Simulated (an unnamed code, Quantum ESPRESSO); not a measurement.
# KTaO3 (Pm-3m): functionals and potentials for phonons

Aim: how far do the phonons of KTaO3 (Pm-3m) hang on the functional and the potentials?

Main program and level: Quantum ESPRESSO 7.5; DFT LDA, scalar-relativistic, plane waves, PseudoDojo norm-conserving pseudopotentials.

**1. Starting point**

Symmetry: Pm-3m, No. 221, cubic system. Conventional cell: a = 3.988 Å, b = 3.988 Å, c = 3.988 Å, α = 90.00°, β = 90.00°, γ = 90.00°. Nearest to K lie 12 O at 2.82 Å. Ta has 6 O at 1.99 Å nearest. Nearest to O lie 2 Ta at 1.99 Å and 4 K at 2.82 Å. Farther neighbours and most contacts between anions are not listed.

**2. A probe with smearing**

A cheap run with smearing and empty bands tells whether the crystal has a gap, which decides between fixed occupations and smearing later on.

Contents of probe.in:

```
&control
   calculation = 'scf'
   prefix = 'x'
   outdir = './tmp'
   pseudo_dir = './pseudo'
   tprnfor = .true.
   tstress = .true.
   verbosity = 'high'
/
&system
   ibrav = 0
   nat = 5
   ntyp = 3
   ecutwfc = 84.0
   occupations = 'smearing'
   smearing = 'gaussian'
   degauss = 0.01
/
&electrons
   conv_thr = 1.0d-07
   mixing_beta = 0.7
   electron_maxstep = 100
/
ATOMIC_SPECIES
 K      39.0983  K.upf
 Ta    180.9479  Ta.upf
 O      15.9990  O.upf
CELL_PARAMETERS angstrom
     3.988300000    0.000000000    0.000000000
     0.000000000    3.988300000    0.000000000
     0.000000000    0.000000000    3.988300000
ATOMIC_POSITIONS crystal
 K      0.500000000   0.500000000   0.500000000
 Ta     0.000000000   0.000000000   0.000000000
 O      0.500000000   0.000000000   0.000000000
 O      0.000000000   0.500000000   0.000000000
 O      0.000000000   0.000000000   0.500000000
K_POINTS automatic
 4 4 4 0 0 0
```

Command:

```sh
$ OMP_NUM_THREADS=1 mpirun -n 8 pw.x -nk 8 -in probe.in > probe.out
```

Log:

```text
[banners, grids, parts of the stress and lines that vanish by symmetry left out]
Program PWSCF v.7.5
     Message from routine setup:
     using ibrav=0 with symmetry is DISCOURAGED, use correct ibrav instead
[...]
kinetic-energy cutoff     =      84.0000  Ry
     charge density cutoff     =     336.0000  Ry
     scf convergence threshold =      1.0E-07
[...]
Exchange-correlation= SLA  PW   NOGX NOGC
                           (   1   4   0   0   0   0   0)
[...]
48 Sym. Ops., with inversion, found
[...]
(     0          1          0      )
                  (     0          0          1      )
[...]
(  0.0000000  1.0000000  0.0000000 )
                  (  0.0000000  0.0000000  1.0000000 )
[...]
(     0         -1          0      )
                  (     0          0          1      )
[...]
( -1.0000000  0.0000000  0.0000000 )
                  (  0.0000000  1.0000000  0.0000000 )
[...]
number of k points=    10  Gaussian smearing, width (Ry)=  0.0100
[...]
End of self-consistent calculation
[...]
the Fermi energy is     9.2965 ev
!    total energy              =    -289.77281909 Ry
[...]
convergence has been achieved in  10 iterations
[...]
atom    1 type  1   force =     0.00000000    0.00000000    0.00000000
     atom    2 type  2   force =     0.00000000    0.00000000    0.00000000
     atom    3 type  3   force =     0.00000000    0.00000000    0.00000000
     atom    4 type  3   force =     0.00000000    0.00000000    0.00000000
     atom    5 type  3   force =     0.00000000    0.00000000    0.00000000
[...]
Total force =     0.000000     Total SCF correction =     0.000000
[...]
total   stress  (Ry/bohr**3)                   (kbar)     P=      -76.28
[...]
XML data file, charge density, pseudopotentials, collected wavefunctions

   JOB DONE.
```

Wall time 5.9 s (8 MPI ranks of Arm Neoverse V1, shared host).

This step gave:

```
volume per atom   : 12.69 Å³
pressure          : -7.628 GPa
gap on the k-mesh : 2.070 eV
```

A gap of 2.1 eV opens on this mesh, so the crystal is taken as an insulator; the start stands at -7.6 GPa.

**3. Relaxing the cell and atoms**

The relaxation runs at a cutoff a fifth above that of the response, since stress converges more slowly with the basis than frequencies do. Forces and stress are brought to rest with tight thresholds.

Contents of relax.in:

```
&control
   calculation = 'vc-relax'
   prefix = 'x'
   outdir = './tmp'
   pseudo_dir = './pseudo'
   tprnfor = .true.
   tstress = .true.
   forc_conv_thr = 2.0d-05
   etot_conv_thr = 1.0d-07
   nstep = 40
/
&system
   ibrav = 0
   nat = 5
   ntyp = 3
   ecutwfc = 101
   occupations = 'fixed'
   nbnd = 22
/
&electrons
   conv_thr = 1.0d-11
   mixing_beta = 0.7
   electron_maxstep = 100
/
&ions
/
&cell
   press_conv_thr = 0.2
/
ATOMIC_SPECIES
 K      39.0983  K.upf
 Ta    180.9479  Ta.upf
 O      15.9990  O.upf
CELL_PARAMETERS angstrom
     3.988300000    0.000000000    0.000000000
     0.000000000    3.988300000    0.000000000
     0.000000000    0.000000000    3.988300000
ATOMIC_POSITIONS crystal
 K      0.500000000   0.500000000   0.500000000
 Ta     0.000000000   0.000000000   0.000000000
 O      0.500000000   0.000000000   0.000000000
 O      0.000000000   0.500000000   0.000000000
 O      0.000000000   0.000000000   0.500000000
K_POINTS automatic
 6 6 6 0 0 0
```

Command:

```sh
$ OMP_NUM_THREADS=1 mpirun -n 8 pw.x -nk 8 -in relax.in > relax.out
```

Log:

```text
[banners, grids, parts of the stress and lines that vanish by symmetry left out]
[banner, memory and clock lines left out]
Program PWSCF v.7.5

[...]
kinetic-energy cutoff     =     101.0000  Ry
     charge density cutoff     =     404.0000  Ry
     scf convergence threshold =      1.0E-11
[...]
energy convergence thresh.=      1.0E-07
     force convergence thresh. =      2.0E-05
     press convergence thresh. =      2.0E-01
     Exchange-correlation= SLA  PW   NOGX NOGC
                           (   1   4   0   0   0   0   0)
[...]
48 Sym. Ops., with inversion, found
[...]
number of k points=    20
[...]
End of self-consistent calculation
[...]
highest occupied, lowest unoccupied level (ev):     8.3724   10.4596
!    total energy              =    -289.77468388 Ry
[...]
convergence has been achieved in  15 iterations
[...]
atom    1 type  1   force =     0.00000000    0.00000000    0.00000000
     atom    2 type  2   force =     0.00000000    0.00000000    0.00000000
     atom    3 type  3   force =     0.00000000    0.00000000    0.00000000
     atom    4 type  3   force =     0.00000000    0.00000000    0.00000000
     atom    5 type  3   force =     0.00000000    0.00000000    0.00000000
     Total force =     0.000000     Total SCF correction =     0.000000
[...]
total   stress  (Ry/bohr**3)                   (kbar)     P=      -76.34
[...]
number of bfgs steps    =   0
[...]
CELL_PARAMETERS (angstrom)
[...]
ATOMIC_POSITIONS (crystal)
K                0.5000000000        0.5000000000        0.5000000000
Ta               0.0000000000        0.0000000000        0.0000000000
O                0.5000000000        0.0000000000        0.0000000000
O                0.0000000000        0.5000000000        0.0000000000
[...]
New effective cutoffs (rho, wfc):  414.48  103.64
[...]
End of self-consistent calculation
[...]
highest occupied, lowest unoccupied level (ev):     8.9195   11.0883
!    total energy              =    -289.77892343 Ry
[...]
convergence has been achieved in  11 iterations
[...]
atom    1 type  1   force =     0.00000000    0.00000000    0.00000000
     atom    2 type  2   force =     0.00000000    0.00000000    0.00000000
     atom    3 type  3   force =     0.00000000    0.00000000    0.00000000
     atom    4 type  3   force =     0.00000000    0.00000000    0.00000000
     atom    5 type  3   force =     0.00000000    0.00000000    0.00000000
     Total force =     0.000000     Total SCF correction =     0.000000
[...]
total   stress  (Ry/bohr**3)                   (kbar)     P=        3.39
[...]
number of bfgs steps    =   1
[...]
CELL_PARAMETERS (angstrom)
[...]
ATOMIC_POSITIONS (crystal)
[...]
New effective cutoffs (rho, wfc):  414.03  103.53
[...]
End of self-consistent calculation
[...]
highest occupied, lowest unoccupied level (ev):     8.8963   11.0617
!    total energy              =    -289.77893065 Ry
[...]
convergence has been achieved in  10 iterations
[...]
atom    1 type  1   force =     0.00000000    0.00000000    0.00000000
     atom    2 type  2   force =     0.00000000    0.00000000    0.00000000
     atom    3 type  3   force =     0.00000000    0.00000000    0.00000000
     atom    4 type  3   force =     0.00000000    0.00000000    0.00000000
[...]
Total force =     0.000000     Total SCF correction =     0.000000
[...]
total   stress  (Ry/bohr**3)                   (kbar)     P=       -0.23
[...]
number of bfgs steps    =   2
[...]
CELL_PARAMETERS (angstrom)
[...]
ATOMIC_POSITIONS (crystal)
[...]
New effective cutoffs (rho, wfc):  414.06  103.53
[...]
End of self-consistent calculation
[...]
highest occupied, lowest unoccupied level (ev):     8.8978   11.0634
!    total energy              =    -289.77893068 Ry
[...]
convergence has been achieved in   6 iterations
[...]
atom    3 type  3   force =     0.00000000    0.00000000    0.00000000
     atom    4 type  3   force =     0.00000000    0.00000000    0.00000000
     atom    5 type  3   force =     0.00000000    0.00000000    0.00000000
     Total force =     0.000000     Total SCF correction =     0.000000
[...]
total   stress  (Ry/bohr**3)                   (kbar)     P=       -0.00
[...]
bfgs converged in   4 scf cycles and   3 bfgs steps
[...]
End of BFGS Geometry Optimization
     Final enthalpy           =    -289.7789306779 Ry
     File ./tmp/x.bfgs deleted, as requested
[...]
CELL_PARAMETERS (angstrom)
[...]
ATOMIC_POSITIONS (crystal)
[...]
O                0.0000000000        0.5000000000        0.0000000000
O                0.0000000000        0.0000000000        0.5000000000
[...]
Final scf calculation at the relaxed structure.
[...]
kinetic-energy cutoff     =     101.0000  Ry
     charge density cutoff     =     404.0000  Ry
     scf convergence threshold =      1.0E-13
[...]
press convergence thresh. =      2.0E-01
     Exchange-correlation= SLA  PW   NOGX NOGC
                           (   1   4   0   0   0   0   0)
[...]
48 Sym. Ops., with inversion, found
[...]
number of k points=    20
[...]
End of self-consistent calculation
[...]
highest occupied, lowest unoccupied level (ev):     8.8978   11.0634
!    total energy              =    -289.77892190 Ry
[...]
convergence has been achieved in  17 iterations
[...]
atom    1 type  1   force =     0.00000000    0.00000000    0.00000000
     atom    2 type  2   force =     0.00000000    0.00000000    0.00000000
     atom    3 type  3   force =     0.00000000    0.00000000    0.00000000
     atom    4 type  3   force =     0.00000000    0.00000000    0.00000000
     atom    5 type  3   force =     0.00000000    0.00000000    0.00000000
     Total force =     0.000000     Total SCF correction =     0.000000
[...]
total   stress  (Ry/bohr**3)                   (kbar)     P=       -0.01
[...]
XML data file, charge density, pseudopotentials, collected wavefunctions
```

The job ended after 56 s (8 MPI ranks).

The steps of the relaxation:

| step | energy less that of the first step (eV) | largest force (eV/Å) | pressure (GPa) | volume (Å³) |
| --- | --- | --- | --- | --- |
| 1 | 0.0000 | 0.0000 | -7.63 | 63.44 |
| 2 | -0.0577 | 0.0000 | 0.34 | 61.00 |
| 3 | -0.0578 | 0.0000 | -0.02 | 61.10 |
| 4 | -0.0578 | 0.0000 | 0.00 | 61.10 |
| 5 | -0.0577 | 0.0000 | 0.00 | 61.10 |

| conventional cell, symmetrised | before | after | change |
| --- | --- | --- | --- |
| a (Å) | 3.988 | 3.939 | -1.2 % |
| b (Å) | 3.988 | 3.939 | -1.2 % |
| c (Å) | 3.988 | 3.939 | -1.2 % |
| volume (Å³/atom) | 12.69 | 12.22 | -3.7 % |

The last row of the table of steps is pw.x's closing run on a basis chosen anew for the final cell, so its energy can jump.

Numbers from this step:

```
volume per atom   : 12.22 Å³
pressure          : -0.001 GPa
gap on the k-mesh : 2.166 eV
```

The volume changes by -3.7 % from the cell with which this run began.

**4. Self-consistent run for the response**

Perturbation theory inherits every error of the wavefunctions, so the threshold is set near the limit of the arithmetic. With a gap, occupations are fixed, which also allows the response to an electric field.

Contents of scf.in:

```
&control
   calculation = 'scf'
   prefix = 'x'
   outdir = './tmp'
   pseudo_dir = './pseudo'
   tprnfor = .true.
   tstress = .true.
/
&system
   ibrav = 0
   nat = 5
   ntyp = 3
   ecutwfc = 84.0
   occupations = 'fixed'
   nbnd = 22
/
&electrons
   conv_thr = 1.0d-12
   mixing_beta = 0.7
   electron_maxstep = 100
/
ATOMIC_SPECIES
 K      39.0983  K.upf
 Ta    180.9479  Ta.upf
 O      15.9990  O.upf
CELL_PARAMETERS angstrom
     3.938567747    0.000000000    0.000000000
     0.000000000    3.938567747    0.000000000
     0.000000000    0.000000000    3.938567747
ATOMIC_POSITIONS crystal
 K      0.500000000   0.500000000   0.500000000
 Ta     0.000000000   0.000000000   0.000000000
 O      0.500000000   0.000000000   0.000000000
 O      0.000000000   0.500000000   0.000000000
 O      0.000000000   0.000000000   0.500000000
K_POINTS automatic
 6 6 6 0 0 0
```

Command:

```sh
$ OMP_NUM_THREADS=1 mpirun -n 8 pw.x -nk 8 -in scf.in > scf.out
```

Log:

```text
[banners, grids, parts of the stress and lines that vanish by symmetry left out]
[banner, memory and clock lines left out]
Program PWSCF v.7.5

[...]
kinetic-energy cutoff     =      84.0000  Ry
     charge density cutoff     =     336.0000  Ry
     scf convergence threshold =      1.0E-12
[...]
Exchange-correlation= SLA  PW   NOGX NOGC
                           (   1   4   0   0   0   0   0)
[...]
48 Sym. Ops., with inversion, found
[...]
number of k points=    20
[...]
End of self-consistent calculation
[...]
highest occupied, lowest unoccupied level (ev):     8.8977   11.0634
!    total energy              =    -289.77882468 Ry
[...]
convergence has been achieved in  23 iterations
[...]
atom    1 type  1   force =     0.00000000    0.00000000    0.00000000
     atom    2 type  2   force =     0.00000000    0.00000000    0.00000000
     atom    3 type  3   force =     0.00000000    0.00000000    0.00000000
     atom    4 type  3   force =     0.00000000    0.00000000    0.00000000
     atom    5 type  3   force =     0.00000000    0.00000000    0.00000000
     Total force =     0.000000     Total SCF correction =     0.000000
[...]
total   stress  (Ry/bohr**3)                   (kbar)     P=       -0.29
[...]
XML data file, charge density, pseudopotentials, collected wavefunctions
```

It took 14 s on 8 MPI ranks.

This step gave:

```
pressure : -0.02900 GPa
```

The cell stands at -0.029 GPa, close enough for phonons.

(Part 1 of 4 ends here.)

[Host names and launcher messages were left out of these logs when they were recorded.]

[Logs are printed without paths, hosts, clocks, repeated set-up lines and the standing remarks that a program may print on its own settings, such as how far it seeks lower states.]

[Hosts, paths, dates, database ids (printed as entryN), source tags and the programs' standing remarks are cut or masked in the printed files.]
